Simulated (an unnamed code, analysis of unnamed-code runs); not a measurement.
# V_Ti (0) in a 54-atom cell of K2TiF6 (P-3m1), part 2 of 2

Aim: the structure, spin and electronic states of V_Ti in K2TiF6 (P-3m1) with charge 0. The model is a cell of 54 host atoms with 1 Ti taken out.

unnamed code; plane-wave PAW DFT, r2SCAN; relaxation and single points of a defect supercell.

So far: Set-up; Relaxing the atoms, r2SCAN.

### 2. Relaxing the atoms, r2SCAN (continued)

Level of this step: plane-wave PAW DFT, r2SCAN; relaxation of all atoms of a defect supercell; PAW set soft_1 (unnamed code).

The steps of the relaxation:

| step | energy less that of the first step (eV) | largest force component (eV/Å) |
| --- | --- | --- |
| 1 | 0.0000 | 1.2076 |
| 2 | -0.8193 | 0.6312 |
| 3 | -1.2364 | 0.4001 |
| 4 | -1.4837 | 0.5692 |
| 5 | -1.5380 | 0.9452 |
| 6 | -1.7764 | 0.2007 |
| 7 | -1.7622 | 0.2810 |
| 8 | -1.8292 | 0.0744 |
| 9 | -1.8341 | 0.0339 |
| 10 | -1.8353 | 0.0218 |
| 11 | -1.8359 | 0.0184 |
| 12 | -1.8360 | 0.0050 |
| 13 | -1.8360 | 0.0050 |
| 14 | -1.8361 | 0.0051 |

Relaxation step 7 was tried and not accepted.

The atoms that moved most (Å, from the sites as typed, ahead of the random displacement, the mean shift of all atoms taken out):

| atom | dx | dy | dz | length |
| --- | --- | --- | --- | --- |
| F46 | 0.114 | -0.055 | -0.615 | 0.628 |
| F14 | -0.007 | -0.119 | 0.615 | 0.627 |
| F52 | 0.021 | -0.344 | -0.262 | 0.433 |
| F16 | 0.277 | -0.195 | 0.260 | 0.427 |
| F48 | -0.328 | 0.125 | -0.076 | 0.359 |
| F11 | 0.061 | 0.342 | 0.076 | 0.355 |
| F51 | -0.055 | -0.142 | 0.069 | 0.167 |
| F18 | 0.149 | -0.024 | -0.067 | 0.165 |

The largest force component ends at 0.0051 eV/Å, within the tolerance of 0.01 eV/Å. The energy fell by 1.84 eV, counted from the randomly displaced start.

Neighbours of the ideal centre at the end:

| atom | distance (Å) |
| --- | --- |
| F46 | 1.561 |
| F14 | 1.565 |
| F52 | 1.937 |
| F16 | 1.943 |
| F48 | 2.042 |
| F11 | 2.043 |
| K1 | 3.456 |
| K33 | 3.457 |
| K2 | 3.500 |
| K31 | 3.507 |

Among the atoms that came to bonding distance: F11–F46 1.94 Å (from 2.60); F14–F46 1.90 Å (from 2.60); F48–F14 1.94 Å (from 2.60).

### 3. Single point on the relaxed structure

This run also reports how far each state near the gap is spread, and the spin density at the nuclei.

The input, q0_M2.point/input.yaml:

```yaml
crystal:
  checkpoint: "../q0_M2.relax_smeared.run"
  host: checkpoint
basis:
  ecutwfc: 500
  xc_grid: 2
hamiltonian:
  xc: r2scan
  pseudopotentials: { kind: paw, paw: { folder: soft_1 } }
kpoints:
  mp_grid: { grid: [1, 1, 1] }
magnetization:
  spin_polarized: true
  initial_magnetization: 2
  spin_locking: { lock_magnetization: hard }
scf:
  occupations: { method: fermi_dirac, width: 0.01 }
  max_iter: 100
output:
  forces: true
  eigenvalues: true
  charged_corrections:
    epsilon: [2.35, 2.35, 2.3]
    static_epsilon: [9.48, 9.48, 10.72]
    defect_position: [0.333333, 0.666667, 0.5]
  eigenstates: { localisation: true }
  populations: true
  efg: {}
  band_densities: [{ bands: [v1, v1] }, { bands: [c1, c1] }]
  write_density: true
  write_potential: true
  volumetric_format: npy
checkpoint:
  read: "../q0_M2.relax_smeared.run"
  write: "../q0_M2.point.run"
  compress: false
  write_wavefunctions: false
  write_every: 100000
```

Run with:

```
> dft run input.yaml --threads 4 --pin off --max-ram 11304MiB --backend cpu --events-out ev --progress --plain --runs-dir out
```

Numbers of over 12 decimals in the logs are rounded to 6 here.

The program printed:

```text
[...]
crystal.checkpoint: the structure is that of <dir>, a `relax` run, at its step 14: its result, under r2scan at a charge of 0 e; 53 atoms read, 0 with a starting moment; crystal.structure_sha256 for this input is
[...]
Crystal: 53 atoms, lattice volume = 777.746 Å³
Basis set: ecut = 500 eV, 19761 PW (Γ), exchange–correlation on 150×150×144 points (8 copies of the dense FFT grid, shifted against one another)
Bands: 264, of which v1, the nominal top of the filled ones, is band 210 counted from 1 (209 counted from 0)
Symmetry: 1 space group operations
[...]
k-points: 1
[...]
Stability of the state it starts from, as read at its close in the collinear treatment: not read, because the mixer in use, unlike msr1, does not test its closes by its own steps (another_mixer); its run was given moments
Starting moments: Σ|m| = 2 μB on 53 of 53 sites; this step starts from the density that it was given
[...]
SCF iter   1: F=—  HF=-60248.305256 eV  |F-HF|=—  |Δ(HF+E_count)|=         —  Δρ=1.62e-6 (↑1.62e-6 ↓1.50e-6)  dr2=3.71e-8  dr2_τ=1.26e-9  dr2_m=4.58e-10  M=2.000 μB ∫|m|=4.275 μB  β_m=1.20  ethr=2.79e-11  ⟨swp⟩=3.0  Hψ=1314  notcnv=0
[...]
SCF iter   2: F=-60248.305256 eV  HF=-60248.305256 eV  |F-HF|=9.08e-9  |Δ(HF+E_count)|=   7.04e-9  Δρ=1.13e-6 (↑1.07e-6 ↓1.13e-6)  dr2=2.01e-8  dr2_τ=6.40e-10  dr2_m=1.48e-10  M=2.000 μB ∫|m|=4.275 μB  ethr=8.84e-12  ⟨swp⟩=6.0  Hψ=2249  notcnv=0
SCF 1 converged in 2 iterations: F = -60248.305256 eV  dr2 = 2.01e-8
[...]
this state was not tested for a lower state beside it, because the mixer in use, unlike msr1, does not test its closes by its own steps (another_mixer; see scf.mixing.algorithm and scf.lower_state_search)
SCF converged after 2 iterations
Magnetization: 2.0000 μB (211.0000 up, 209.0000 down)
Absolute magnetization: 4.2813 μB (∫|ρ↑−ρ↓|, with the PAW one-centre terms)
[...]
Per-site moments (μB) at R_I (Å): [(-0.000327193, 1.115435), (0.00179759, 1.065985), (-0.00151885, 1.102050), [... 50 left out ...]
Free energy (F): -60248.305256 eV
[...]
Internal energy: -60248.305256 eV  (E = F + TS)
E sigma→0 (E₀):  -60248.305256 eV
Fermi energy:    2.387921 (↑ 3.024049, ↓ 2.171727) eV
[...]
--- Forces (eV/Å), atoms counted from 1 ---
  atom   1  K     -0.00027469     0.00010589     0.00069708
  atom   2  K      0.00049742    -0.00026994    -0.00036353
  [... 8 atoms left out ...]
  atom  11  F     -0.00037073     0.00040570     0.00072404
  [... 2 atoms left out ...]
  atom  14  F     -0.00008443    -0.00100127     0.00233593
  [... 1 atom left out ...]
  atom  16  F      0.00046944    -0.00047879    -0.00081544
  [... 14 atoms left out ...]
  atom  31  K     -0.00047836     0.00046931     0.00048637
  [... 1 atom left out ...]
  atom  33  K     -0.00106462    -0.00118624    -0.00042150
  [... 12 atoms left out ...]
  atom  46  F     -0.00112274     0.00012810    -0.00123724
  [... 1 atom left out ...]
  atom  48  F     -0.00055230     0.00082779    -0.00097680
  [... 3 atoms left out ...]
  atom  52  F      0.00181590     0.00149573     0.00106668
  [... 1 atom left out ...]
  max |Σ_I F_I| component: 1.39e-4 eV/Å
--- PAW observables at the nuclei: V_zz in 10²¹ V/m², potentials from the cell's mean, atoms counted from 1 ---
  atom   1  K  V_zz =    -0.895011   η = 0.1879   by run symmetry: allowed
            electrostatic potential = -2064.166692 V   contact ρ = 35041.202864 e/Å³   contact ρ_s (e/Å³): all electrons -0.020681, valence -0.020733
  atom   2  K  V_zz =    -2.263180   η = 0.5588   by run symmetry: allowed
[...]
atom  11  F  V_zz =   +35.834274   η = 0.0387   by run symmetry: allowed
[...]
atom  14  F  V_zz =   -22.774325   η = 0.5890   by run symmetry: allowed
[...]
atom  16  F  V_zz =   +26.876875   η = 0.0770   by run symmetry: allowed
[...]
atom  31  K  V_zz =    -2.260702   η = 0.5603   by run symmetry: allowed
[...]
atom  33  K  V_zz =    -0.886095   η = 0.1888   by run symmetry: allowed
[...]
atom  46  F  V_zz =   -22.789525   η = 0.5859   by run symmetry: allowed
[...]
atom  48  F  V_zz =   +35.876416   η = 0.0386   by run symmetry: allowed
[...]
atom  52  F  V_zz =   +26.943895   η = 0.0766   by run symmetry: allowed
[...]
--- Band table (eV) ---
[...]
--- Löwdin populations: 53 sites ---
  site symbol       q [e]    m [muB]
     0      K      8.1467    -0.0011
     1      K      8.1461     0.0015
  [... 8 atoms left out ...]
    10      F      7.2582     0.6808
  [... 2 atoms left out ...]
    13      F      7.1423     0.8134
  [... 1 atom left out ...]
    15      F      7.4145    -0.5019
  [... 14 atoms left out ...]
    30      K      8.1461     0.0015
  [... 1 atom left out ...]
    32      K      8.1467    -0.0010
  [... 12 atoms left out ...]
    45      F      7.1420     0.8136
  [... 1 atom left out ...]
    47      F      7.2576     0.6814
  [... 3 atoms left out ...]
    51      F      7.4137    -0.5030
  [... 1 atom left out ...]
  spilling = 0.002534 (of n_electrons = 420.000000)
--- Band densities, each state counted as filled ---
  window                                       electrons  max residual (eV)  cut levels
  bands: [v1, v1]                    1.000000 + 1.000000             2.2e-5           0
  bands: [c1, c1]                    1.000000 + 1.000000             2.6e-5           0
```

The job ended after 24 s (4 threads of Arm Neoverse V1, shared host; peak memory 1.9 GiB).

From eigenstates.tsv, first k-point; energies on the run's zero. The participation number counts the atoms that a state is spread over, of 53; bands count from 0.

| spin | band | energy (eV) | occupation | participation | largest share on | share |
| --- | --- | --- | --- | --- | --- | --- |
| down | 203 | 0.766 | 1.00 | 9.5 | F52 | 0.17 |
| down | 204 | 0.867 | 1.00 | 8.2 | F16 | 0.17 |
| down | 205 | 0.977 | 1.00 | 7.8 | F16 | 0.17 |
| down | 206 | 1.237 | 1.00 | 2.4 | F52 | 0.46 |
| down | 207 | 1.256 | 1.00 | 2.2 | F16 | 0.48 |
| down | 208 | 1.473 | 1.00 | 2.5 | F16 | 0.45 |
| down | 209 | 2.870 | 0.00 | 3.1 | F14 | 0.39 |
| down | 210 | 3.218 | 0.00 | 3.9 | F48 | 0.32 |
| down | 211 | 3.296 | 0.00 | 4.2 | F11 | 0.26 |
| down | 212 | 6.158 | 0.00 | 4.8 | Ti8 | 0.37 |
| down | 213 | 6.163 | 0.00 | 2.1 | Ti8 | 0.68 |
| up | 205 | 0.744 | 1.00 | 7.2 | F51 | 0.20 |
| up | 206 | 0.826 | 1.00 | 2.7 | F16 | 0.43 |
| up | 207 | 1.073 | 1.00 | 2.7 | F16 | 0.43 |
| up | 208 | 1.233 | 1.00 | 2.8 | F16 | 0.42 |
| up | 209 | 1.679 | 1.00 | 2.2 | F52 | 0.48 |
| up | 210 | 1.905 | 1.00 | 2.3 | F52 | 0.47 |
| up | 211 | 4.143 | 0.00 | 2.1 | F52 | 0.48 |
| up | 212 | 6.158 | 0.00 | 4.8 | Ti8 | 0.37 |
| up | 213 | 6.164 | 0.00 | 2.1 | Ti8 | 0.67 |
| up | 214 | 6.165 | 0.00 | 2.6 | Ti8 | 0.61 |
| up | 215 | 6.199 | 0.00 | 3.6 | Ti35 | 0.48 |

Under r2SCAN at the zone centre alone, the highest filled state is spin up, spread over 2 of 53 atoms, and the lowest empty one, 0.97 eV above it, is spin down, spread over 3 of 53 atoms.

Valence electrons by atom (Löwdin), nearest atoms first, with the excess over far atoms of the same element, which can also hold differences between inequivalent host sites (the log counts sites from 0):

| atom | distance from the centre (Å) | electrons | excess |
| --- | --- | --- | --- |
| F46 | 1.56 | 7.142 | -0.397 |
| F14 | 1.56 | 7.142 | -0.396 |
| F52 | 1.94 | 7.414 | -0.125 |
| F16 | 1.94 | 7.415 | -0.124 |
| F48 | 2.04 | 7.258 | -0.281 |
| F11 | 2.04 | 7.258 | -0.280 |
| K1 | 3.46 | 8.147 | 0.002 |
| K33 | 3.46 | 8.147 | 0.001 |

The largest moments in the atoms' spheres: F46 0.78, F14 0.78, F48 0.64, F11 0.64, F52 -0.48, F16 -0.48 μB.

Spin density in the ac plane at fractional y = 0.667, through the centre, with atoms of K and Ti and F within 0.45 Å of it.

Ten even steps from '0' (0.0 e/Å³) to '9' (1.1 e/Å³), each cell a mean:
```
0000000000000000000000000000
0000000000000000000000000000
0000000000000000000000000000
0000000000000000000000000000
0000000000000000000000000000
0000000000000000000000000000
0000000000000000000000000000
0001200000000000000000000000
0016910000000000000000000000
0003420000000000000000000000
0000110000000000000000000000
0000000000000000000000000000
0000000000000000000000000000
0000000000000121000000000000
0000000000000068100000000000
0000000000000045100000000000
0000000000000000000000000000
0000000000000000000000000000
0000000000000000000000000000
0000000000000000000000000000
0000000000000000000000000000
0000000000000000000000000000
0000000000000000000000000000
0000000000000000000000000000
```
Columns run along a (9.9 Å), rows up along c (9.2 Å). Atoms in or near the plane, at fractional coordinates: K at (0.01, 0.36), K at (0.67, 0.15), Ti at (0.34, 0.00), F at (0.53, 0.39), F at (0.19, 0.12), K at (0.99, 0.85), K at (0.65, 0.64), F at (0.49, 0.87), F at (0.17, 0.60).

Valence density in the ac plane at fractional y = 0.667, through the centre, with atoms of K and Ti and F within 0.45 Å of it. It is the smooth field of the valence electrons, not physical close to the nuclei.

Ten steps, logarithmic in the rise over the least value, from '_' (0 e/Å³) to '@' (11 e/Å³), each cell a mean:
```
::::..____..::++%%@@%%**------::____________________..::
**==::..____..--++**++==**####==::________________::==++
##**==..____....::::::==##@@@@**--______________..--**##
####==::______....__..--##@@%%++::______________..==**##
##**--..______________::==++++--..______________..--++##
==--::__________________..::......::::::..________..--==
............__________________..--++**++==..________....
____::--++==::________________::++######++--____________
__..--**%%##==..______________::++######**--..__________
__..==##@@%%++..______________..==**##**++::____________
__..--++##++--..______________..::==++==--..____________
__....::--::..__________..................______________
--::......______________::--++==::..________________..::
**++==..______________..--**%%##==::______________..--++
####++::______________..==##@@%%++::______________::++##
####**--______________..--++##**--..______________::++##
##**==::________________..::--::..________________::==**
==--::......____________________..::::--::..________::--
........----::..________________::==****++::..________..
____..==**##**--..____________..--**####**==..__________
____::++%%@@%%++::........____..==**######==::__________
____::++%%@@##++--==--::....__..--++####**--..__________
____..::==++++==##%%##==::..____..--====--..____________
______....::::++%%@@@@**::....______......______________
```
Columns run along a (9.9 Å), rows up along c (9.2 Å). Atoms in or near the plane, at fractional coordinates: K at (0.01, 0.36), K at (0.67, 0.15), Ti at (0.34, 0.00), F at (0.53, 0.39), F at (0.19, 0.12), K at (0.99, 0.85), K at (0.65, 0.64), F at (0.49, 0.87), F at (0.17, 0.60).

Electrostatic potential energy in the ac plane at fractional y = 0.667, through the centre, with atoms of K and Ti and F within 0.45 Å of it. With pseudopotentials it is smooth inside the atoms' cores, unlike the true potential.

Values in eV, 13 rows by 16 columns, each cell a mean:
```
 -7   4   7   3 -22 -35 -21  -9  -1   9   9   9   9   8   5  -6
-36  -7   7   7   3  -2  -2 -34 -27   8  10  10  10   8  -4 -34
-26  -2   8  10  10   9   9  -2   0   8   7   7   8   8   0 -24
  4   6   8  10  11  11  11  10   7  -3 -18  -9   5   8   7   4
  9   1 -24  -3  11  11  11  10   6 -18 -40 -29   1   8  10   9
  9   2 -22  -4  11  11  11  10   8  -3 -19 -10   5   9  10  10
  3   7   8  10  11  11  11   9   5   7   7   7   9   9   8   5
-29  -8   7  10  11  11  11  -9 -32  -1  10  10  10   9   4 -18
-38 -15   6  10  11  11  11   3 -13   4   8   9   9   8   2 -28
 -8   2   8  10  11  11  11  10   8   5  -1   0   6   8   6  -2
  8   8  -9 -12   7   8   9   9   7  -6 -33 -31  -2   8   9   8
 10   8 -24 -31  -6 -11  -2   6   7  -5 -31 -29  -2   8  10  10
  8   9   5  -2 -27 -39 -27   2   8   6   0   1   6   8   9   8
```
Columns run along a (9.9 Å; values clipped at the 3rd and 97th percentile), rows up along c (9.2 Å). Atoms in or near the plane, at fractional coordinates: K at (0.01, 0.36), K at (0.67, 0.15), Ti at (0.34, 0.00), F at (0.53, 0.39), F at (0.19, 0.12), K at (0.99, 0.85), K at (0.65, 0.64), F at (0.49, 0.87), F at (0.17, 0.60).

From the caveats of place-levels on the r2SCAN run of this state at the zone centre alone, each cut to its opening words:

- charge 0 (2 μB): its only k-point is the zone centre, where a defect's energies can be off by tenths of an eV or more
- charge 0 (2 μB): flagged: stability check not made

### 4. Summary of results

| Property | Result |
| --- | --- |
| charge | 0 |
| total moment | 2.00 μB, locked in the input |
| energy gained in the first finished relaxation of this state as set up | 1.84 eV, from the randomly displaced start |
| largest displacement from the ideal sites | 0.63 Å |
| atoms nearest to the centre | F 1.56, F 1.56, F 1.94, F 1.94, F 2.04, F 2.04 Å |
| highest filled state at the first k-point | spin up, spread over 2 of 53 atoms |
| lowest empty state at the first k-point | 0.97 eV above it, spin down, spread over 3 of 53 atoms |
| largest moment in an atom's sphere | 0.78 μB on F46; 1 other comes within a tenth of that |

In words: At charge 0 the cell relaxes by 1.84 eV from its start (a figure that depends in part on that start) in its first finished relaxation; after the last one (r2SCAN) atoms stand up to 0.63 Å from the ideal sites; at the first k-point the highest filled state is spread over 2 of 53 atoms and the lowest empty one lies 0.97 eV above it. place-levels (r2SCAN) holds charge 0 at 2 μB (lowest) and 0 μB (0.67 eV over the lowest), and puts (0/−1) at 1.73 eV above the valence top, with a gap of 5.47 eV. The energy fell by 1.836 eV from the randomly displaced start; against the sites as typed, F46 ends farthest off, by 0.63 Å, once the mean shift is taken out. Limits: sampling at the zone centre alone can move energies of charged and open-shell states by tenths of an eV or more in cells of this size; r2SCAN makes the gap too small and tends to spread out bound carriers.

[Logs are printed without paths, hosts, clocks, repeated set-up lines and the standing remarks that a program may print on its own settings, such as how far it seeks lower states.]

[Hosts, paths, dates, database ids (printed as entryN), source tags and the programs' standing remarks are cut or masked in the printed files.]

[A defect's name tells the site on which it was built; relaxed atoms can leave that site.]

[For some hosts the program warned that the k-mesh of the response run may be too coarse for force constants and the static dielectric constant; such warnings are not shown here.]
